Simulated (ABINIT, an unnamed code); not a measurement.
# AlN (Fm-3m): elastic constants by linear response, part 3 of 3

Aim: elastic and dielectric response of AlN (Fm-3m).

ABINIT 10.8.3; DFT LDA, scalar-relativistic, plane waves, PseudoDojo stringent norm-conserving pseudopotentials.

So far, mean static dielectric tensor (ions relaxed, fixed cell): step 7 (zone-centre analysis) 17.1.

### Step 8. Finite strains in the unnamed code

Finite strains of the cell give the same constants by another road.

This step: DFT LDA, scalar-relativistic, plane waves, PseudoDojo norm-conserving pseudopotentials (unnamed code).

input.yaml

```yaml
crystal:
  lattice:
    - [-2.0018545798, 0.0, 2.0018545798]
    - [0.0, 2.0018545798, 2.0018545798]
    - [-2.0018545798, 2.0018545798, 0.0]
  atoms:
    - { symbol: Al, position: [0.5, 0.5, 0.5] }
    - { symbol: "N", position: [0.0, 0.0, 0.0] }
kpoints:
  mp_grid: { grid: [8, 8, 8] }
hamiltonian:
  xc: lda
  pseudopotentials: { kind: nc, accuracy: standard }
scf:
  occupations: { method: fixed }
output:
  forces: true
  stress: true
  eigenvalues: true
elastic:
  mode: relaxed_ion
```

On the command line:

```sh
dft run input.yaml --threads 2 --pin off --max-ram 4096MiB --backend cpu --events-out ev --progress --plain --runs-dir out
```

The log of the run:

```text
Engine: dft, aarch64-unknown-linux-gnu
Pseudopotentials: kind: nc
Pseudopotential: Al, nc, valence charge 3, recommended cutoff 598.650497 eV (normal), Al.nc.paw (PseudoDojo's, or run here from an input of PseudoDojo's; its table is named by hamiltonian.pseudopotentials.accuracy)
Pseudopotential: N, nc, valence charge 5, recommended cutoff 1142.878222 eV (normal), N.nc.paw (PseudoDojo's, or run here from an input of PseudoDojo's; its table is named by hamiltonian.pseudopotentials.accuracy)
Functional definition: SPW92
  exchange = slater_x
  correlation = pw_c
Crystal: 2 atoms, lattice volume = 16.045 Å³
Basis set: ecut = 1142.878222 eV, 1411 PW (Γ)
Bands: 8, of which v1, the nominal top of the filled ones, is band 4 counted from 1 (3 counted from 0)
Symmetry: 48 space group operations
Space group: Fm-3m (ITA 225), of the structure as read, at distance tolerance 2.5e-5 Å
k-points: 29 of 512
Non-local potential: Al, projectors of the file, l = 0: 2, l = 1: 2, l = 2: 2
Non-local potential: N, projectors of the file, l = 0: 2, l = 1: 2
Initial density: superposition of atomic densities (chi_scale 0.1, normalization cell, long waves kept (reshape's long-wave potential 0.00 eV rms))
Initial wavefunctions: pseudopotential atomic-orbital guess
Functional: x = slater, c = lda
SCF iter   1: F=—  HF=-350.450887 eV  |F-HF|=—  |Δ(HF+E_count)|=         —  Δρ=1.44e-1  dr2=3.55e0  ethr=3.10e-3  ⟨swp⟩=5.4  Hψ=1606  notcnv=0  defer=47
preconditioner: auto → none  [insulator: Δε(μ)=6.841 eV  Ē_g=17.963 eV  n_scr=0 (ndim 8)  ℏωp=26.2 eV  f_vac=0.000  ε∞_Penn≈3.1]
SCF iter   2: F=—  HF=-349.397709 eV  |F-HF|=—  |Δ(HF+E_count)|=    1.05e0  Δρ=6.16e-2  dr2=3.14e-1  ethr=3.10e-3  ⟨swp⟩=3.0  Hψ=742  notcnv=0  defer=52
SCF iter   3: F=—  HF=-349.307505 eV  |F-HF|=—  |Δ(HF+E_count)|=   9.02e-2  Δρ=1.91e-2  dr2=2.67e-2  ethr=3.10e-3  ⟨swp⟩=2.3  Hψ=426  notcnv=0  defer=46
SCF iter   4: F=—  HF=-349.300548 eV  |F-HF|=—  |Δ(HF+E_count)|=   6.96e-3  Δρ=6.72e-4  dr2=1.88e-5  ethr=3.34e-4  ⟨swp⟩=2.0  Hψ=295  notcnv=0  defer=53
SCF iter   5: F=—  HF=-349.300566 eV  |F-HF|=—  |Δ(HF+E_count)|=   1.80e-5  Δρ=1.34e-4  dr2=1.17e-6  ethr=2.35e-7  ⟨swp⟩=2.0  Hψ=350  notcnv=0  defer=53
SCF iter   6: F=—  HF=-349.300565 eV  |F-HF|=—  |Δ(HF+E_count)|=   7.26e-7  Δρ=6.52e-6  dr2=6.69e-9  ethr=1.46e-8  ⟨swp⟩=2.2  Hψ=327  notcnv=0  defer=10
SCF iter   7: F=—  HF=-349.300565 eV  |F-HF|=—  |Δ(HF+E_count)|=   1.75e-9  Δρ=4.54e-7  dr2=2.66e-11  ethr=8.36e-11  ⟨swp⟩=2.2  Hψ=339  notcnv=0  defer=10
SCF iter   8: F=—  HF=-349.300565 eV  |F-HF|=—  |Δ(HF+E_count)|=  4.60e-12  Δρ=4.30e-8  dr2=1.35e-13  ethr=3.33e-13 (applied; sched 1.00e-12)  ⟨swp⟩=2.4  Hψ=344  notcnv=0  defer=10
SCF iter   9: F=-349.300565 eV  HF=-349.300565 eV  |F-HF|=2.84e-13  |Δ(HF+E_count)|=  3.41e-13  Δρ=3.70e-9  dr2=1.02e-15  ethr=1.00e-12  ⟨swp⟩=6.4  Hψ=1281  notcnv=0
SCF 1 converged in 9 iterations: F = -349.300565 eV  dr2 = 1.02e-15
Crystal: 2 atoms, lattice volume = 15.980 Å³
Symmetry: 16 space group operations
k-points: 59 of 512
Initial density: handed on by an earlier stage of this run
Initial wavefunctions: those handed on with the density
iter 1 solved again at ethr=2.52e-6 eV; its pass at ethr=3.10e-3 eV (dr2=2.02e-4 eV) is discarded
[...]
preconditioner: auto → none  [insulator: Δε(μ)=4.779 eV  Ē_g=17.080 eV  n_scr=0 (ndim 8)  ℏωp=26.3 eV  f_vac=0.001  ε∞_Penn≈3.4]
[...]
SCF 2 converged in 7 iterations: F = -349.300173 eV  dr2 = 7.00e-14
Crystal: 2 atoms, lattice volume = 16.109 Å³
[...]
preconditioner: auto → none  [insulator: Δε(μ)=4.696 eV  Ē_g=16.974 eV  n_scr=0 (ndim 8)  ℏωp=26.2 eV  f_vac=0.001  ε∞_Penn≈3.4]
[...]
SCF 3 converged in 6 iterations: F = -349.300181 eV  dr2 = 2.50e-14
Crystal: 2 atoms, lattice volume = 16.077 Å³
[...]
preconditioner: auto → none  [insulator: Δε(μ)=4.731 eV  Ē_g=17.001 eV  n_scr=0 (ndim 8)  ℏωp=26.2 eV  f_vac=0.001  ε∞_Penn≈3.4]
[...]
SCF 4 converged in 3 iterations: F = -349.300468 eV  dr2 = 8.64e-14
Crystal: 2 atoms, lattice volume = 16.012 Å³
[...]
preconditioner: auto → none  [insulator: Δε(μ)=4.768 eV  Ē_g=17.051 eV  n_scr=0 (ndim 8)  ℏωp=26.2 eV  f_vac=0.001  ε∞_Penn≈3.4]
[...]
SCF 5 converged in 4 iterations: F = -349.300468 eV  dr2 = 3.21e-17
Crystal: 2 atoms, lattice volume = 16.044 Å³
Symmetry: 8 space group operations
k-points: 95 of 512
[...]
preconditioner: auto → none  [insulator: Δε(μ)=4.731 eV  Ē_g=17.024 eV  n_scr=0 (ndim 8)  ℏωp=26.2 eV  f_vac=0.001  ε∞_Penn≈3.4]
[...]
SCF 6 converged in 8 iterations: F = -349.300301 eV  dr2 = 5.06e-15
[...]
preconditioner: auto → none  [insulator: Δε(μ)=4.728 eV  Ē_g=17.024 eV  n_scr=0 (ndim 8)  ℏωp=26.2 eV  f_vac=0.001  ε∞_Penn≈3.4]
SCF iter   2: F=—  HF=-349.300301 eV  |F-HF|=—  |Δ(HF+E_count)|=  2.91e-10  Δρ=1.95e-6  dr2=1.61e-10  ethr=1.86e-11  ⟨swp⟩=2.3  Hψ=1073  notcnv=0  defer=100
SCF iter   3: F=—  HF=-349.300301 eV  |F-HF|=—  |Δ(HF+E_count)|=  1.24e-11  Δρ=1.06e-6  dr2=2.54e-11  ethr=2.02e-12  ⟨swp⟩=2.1  Hψ=1104  notcnv=0  defer=100
SCF iter   4: F=—  HF=-349.300301 eV  |F-HF|=—  |Δ(HF+E_count)|=  9.49e-12  Δρ=1.50e-7  dr2=4.98e-13  ethr=3.17e-13 (applied; sched 1.00e-12)  ⟨swp⟩=1.0  Hψ=760  notcnv=0  defer=100
SCF iter   5: F=-349.300301 eV  HF=-349.300301 eV  |F-HF|=1.14e-13  |Δ(HF+E_count)|=  1.71e-13  Δρ=1.06e-8  dr2=2.36e-15  ethr=1.00e-12  ⟨swp⟩=4.0  Hψ=2271  notcnv=0
SCF 7 converged in 5 iterations: F = -349.300301 eV  dr2 = 2.36e-15
SCF iter   1: F=—  HF=-349.300499 eV  |F-HF|=—  |Δ(HF+E_count)|=         —  Δρ=3.65e-7  dr2=6.94e-13  ethr=1.00e-12  ⟨swp⟩=6.1  Hψ=5530  notcnv=0  defer=135
preconditioner: auto → none  [insulator: Δε(μ)=4.750 eV  Ē_g=17.026 eV  n_scr=0 (ndim 8)  ℏωp=26.2 eV  f_vac=0.001  ε∞_Penn≈3.4]
SCF iter   2: F=—  HF=-349.300499 eV  |F-HF|=—  |Δ(HF+E_count)|=  4.43e-12  Δρ=1.84e-7  dr2=1.75e-13  ethr=8.68e-15 (applied; sched 1.00e-12)  ⟨swp⟩=1.9  Hψ=1715  notcnv=0  defer=135
SCF iter   3: F=-349.300499 eV  HF=-349.300499 eV  |F-HF|=1.71e-13  |Δ(HF+E_count)|=  1.42e-12  Δρ=8.96e-9  dr2=1.06e-14  ethr=1.00e-12  ⟨swp⟩=4.0  Hψ=2262  notcnv=0
SCF 8 converged in 3 iterations: F = -349.300499 eV  dr2 = 1.06e-14
SCF iter   1: F=—  HF=-349.300499 eV  |F-HF|=—  |Δ(HF+E_count)|=         —  Δρ=3.66e-7  dr2=6.97e-13  ethr=1.00e-12  ⟨swp⟩=6.5  Hψ=5716  notcnv=0  defer=136
preconditioner: auto → none  [insulator: Δε(μ)=4.750 eV  Ē_g=17.025 eV  n_scr=0 (ndim 8)  ℏωp=26.2 eV  f_vac=0.001  ε∞_Penn≈3.4]
SCF iter   2: F=—  HF=-349.300499 eV  |F-HF|=—  |Δ(HF+E_count)|=  4.32e-12  Δρ=1.84e-7  dr2=1.76e-13  ethr=8.71e-15 (applied; sched 1.00e-12)  ⟨swp⟩=1.8  Hψ=1695  notcnv=0  defer=136
SCF iter   3: F=-349.300499 eV  HF=-349.300499 eV  |F-HF|=5.68e-14  |Δ(HF+E_count)|=  1.48e-12  Δρ=5.09e-9  dr2=3.52e-15  ethr=1.00e-12  ⟨swp⟩=4.0  Hψ=2238  notcnv=0
SCF 9 converged in 3 iterations: F = -349.300499 eV  dr2 = 3.52e-15
SCF converged after 9 iterations
Free energy (F): -349.300565 eV
Harris-Foulkes:  -349.300565 eV  (|F-HF|=2.84e-13)
Internal energy: -349.300565 eV  (E = F + TS)
E sigma→0 (E₀):  -349.300565 eV
Fermi energy:    11.322192 eV
--- Per-component energies (eV) ---
  E_band       = 39.148674
  E_kinetic    = 228.932885
  E_local      = -160.100607  (includes V_loc(G=0)·N_el)
  E_nonlocal   = -21.193569
  E_hartree    = 59.914257
  E_xc         = -117.737213
  E_vxc        = -128.318549  (∫ρ·V_xc dr)
  E_ewald      = -339.116319
  E_smearing   = -0.000000  (= −TS)
  E_closure    = -0.000000  (closes the sum)
  Σ components = -349.300565   (vs F -349.300565, Δ=0.00e0)
--- Forces (eV/Å), atoms counted from 1 ---
  atom   1  Al    -0.00000000    -0.00000000     0.00000000
  atom   2  N      0.00000000     0.00000000     0.00000000
  max |Σ_I F_I| component: 5.42e-31 eV/Å
--- Stress (GPa, compression-positive) ---
       -0.005919       0.000000       0.000000
        0.000000      -0.005919      -0.000000
       -0.000000      -0.000000      -0.005919
  P = ⅓ Tr σ = -0.0059 GPa (-0.059 kbar)
--- Band table (eV; the first three rows and the last of 29) ---
  k-point 0: bands = ["-6.3392", "11.3222", "11.3222", "11.3222", "17.5278", "23.5209", "23.5209", "23.5209"]
  k-point 1: bands = ["-6.0077", "9.8387", "11.1271", "11.1271", "18.3189", "22.3718", "23.9572", "23.9572"]
  k-point 2: bands = ["-5.0597", "6.9456", "10.7042", "10.7042", "18.4967", "22.6259", "23.7368", "23.7368"]
  k-point 28: bands = ["-1.6423", "5.4376", "5.4376", "7.3085", "19.5724", "22.1302", "22.1302", "23.8002"]
--- Elastic constants: 2 strain directions × 4 members + reference (group order 48) ---
  dense FFT box of the reference and of every strained cell: 32×32×32
  strains applied: 11, 23; error gains: componentwise 1.00 (the most a stress slope's error grows in a printed constant), spectral 1.73 (1 for all six strains in a standard setting)
  C = ∂σ_k/∂η_j (tension-positive GPa; Voigt order 11 22 33 23 13 12):
       484.510    171.074    171.074     -0.000      0.000     -0.000
       171.074    484.510    171.074      0.000      0.000     -0.000
       171.074    171.074    484.510     -0.000      0.000     -0.000
         0.000     -0.000      0.000    330.448      0.000     -0.000
         0.000     -0.000      0.000     -0.000    330.448      0.000
         0.000     -0.000      0.000     -0.000      0.000    330.448
  reference stress σ⁰ (GPa):      0.006      0.006      0.006      0.000     -0.000     -0.000
  C* (energy form; C + prestress term) asymmetry max|C*_kj − C*_jk| = 1.137e-13 GPa — a small one proves nothing (zero by symmetry where the batch's group is 432, −43m or m−3m); a large one is finite-difference/SCF noise where every solve meets its electron count
  moduli (Voigt/Reuss/Hill, GPa): K = 275.55/275.55/275.55   G = 260.96/228.93/244.95   E = 566.87   ν = 0.157
  mechanically stable: yes (min eigenvalue of sym C = 313.44 GPa)
  strain η (Voigt 11):  stress-route row diagonal C_11 = 484.51 GPa, energy-path curvature d²(F+E_count+ΔE)/dδ²/Ω₀ = 484.59 GPa
    cells at ±δ against ±2δ: C11 484.56 and 484.72 GPa, apart by 0.03 % of the column's largest entry
         δ    σ_11 (GPa)             F (eV)   n_scf  n_hpsi   n_pw
    -4.000e-3      -1.9791        -349.3001727       7    9783   1420   relax 0 steps, max|allowed force component| 0.00e0 eV/Å
    -2.000e-3      -0.9747        -349.3004677       4    7632   1424   relax 0 steps, max|allowed force component| 7.40e-32 eV/Å
     2.000e-3       0.9636        -349.3004684       3    6909   1424   relax 0 steps, max|allowed force component| 4.93e-32 eV/Å
     4.000e-3       1.8986        -349.3001814       6    8708   1424   relax 0 steps, max|allowed force component| 9.86e-32 eV/Å
  strain η (Voigt 23):  stress-route row diagonal C_44 = 330.45 GPa, energy-path curvature d²(F+E_count+ΔE)/dδ²/Ω₀ = 330.45 GPa
    cells at ±δ against ±2δ: C44 330.45 and 330.44 GPa, apart by 0.00 % of the column's largest entry
         δ    σ_23 (GPa)             F (eV)   n_scf  n_hpsi   n_pw
    -4.000e-3      -1.3218        -349.3003009       8   15564   1424   relax 0 steps, max|allowed force component| 1.73e-31 eV/Å
    -2.000e-3      -0.6609        -349.3004990       3   10979   1424   relax 0 steps, max|allowed force component| 5.67e-31 eV/Å
     2.000e-3       0.6609        -349.3004990       3   10837   1424   relax 0 steps, max|allowed force component| 1.18e-30 eV/Å
     4.000e-3       1.3218        -349.3003009       5   12228   1424   relax 0 steps, max|allowed force component| 4.34e-30 eV/Å
```

Elapsed: 7.1 s, on 2 threads of Arm Neoverse V2, shared host; peak memory 0.31 GiB; 14 s of CPU time.

This step gave:

| Quantity | Value |
| --- | --- |
| pressure | -0.005919 GPa |

The Voigt bulk modulus by finite strains is 275.6 GPa.

### Step 9. Side by side

The two runs side by side. Further quantities:

| quantity | ABINIT | unnamed code |
| --- | --- | --- |
| C11 (GPa) | 484.3 | 484.5 |
| C12 (GPa) | 171.3 | 171.1 |
| C13 (GPa) | 171.3 | 171.1 |
| C22 (GPa) | 484.3 | 484.5 |
| C23 (GPa) | 171.3 | 171.1 |
| C33 (GPa) | 484.3 | 484.5 |
| C44 (GPa) | 330.7 | 330.4 |
| C55 (GPa) | 330.7 | 330.4 |
| C66 (GPa) | 330.7 | 330.4 |

### Step 10. Results

```
space group after relaxation                                           : Fm-3m
volume per atom                                                        : 8.02 Å³
highest optical zone-centre mode (no LO-TO term)                       : 484.0 cm⁻¹
highest mode moved by the LO-TO term                                   : 899.6 cm⁻¹
mean high-frequency dielectric constant                                : 4.96
largest Born charge in size (third of the trace)                       : 2.93 e
mean static dielectric constant                                        : 17.1
C11, C33, C44, C12 (relaxed ions)                                      : 484.3, 484.3, 330.7, 171.3 GPa
imaginary optical modes at the zone centre (no q mesh in this session) : none
```

What this shows: AlN (Fm-3m) has a bulk modulus of 275.6 GPa (Voigt mean, relaxed ions). With an inversion centre the piezoelectric tensor vanishes by symmetry. At the LDA level the optical modes of AlN (Fm-3m) at the zone centre (no LO-TO term) lie at 484 cm⁻¹. Along the directions run, the highest mode that the macroscopic field moves lies at 900 cm⁻¹. Lattice motion raises the mean dielectric constant from 4.956 to 17.12. Clamped and relaxed constants agree within 0.5 GPa. Strain response and finite strains agree within 0.1 % of the largest constant. The Born charge of Al is 2.927 e against a formal charge of +3, close to the ionic value. The Lyddane-Sachs-Teller relation holds: (ωLO/ωTO)² is 3.45 and ε₀/ε∞ is 3.45. These are harmonic frequencies at zero temperature: anharmonic shifts and linewidths and thermal expansion are left out. The structure comes from a database and need not be the phase that is stable at ambient conditions.

[Host names and launcher messages were left out of these logs when they were recorded.]

[Logs are printed without paths, hosts, clocks, repeated set-up lines and the standing remarks that a program may print on its own settings, such as how far it seeks lower states.]

[Hosts, paths, dates, database ids (printed as entryN), source tags and the programs' standing remarks are cut or masked in the printed files.]
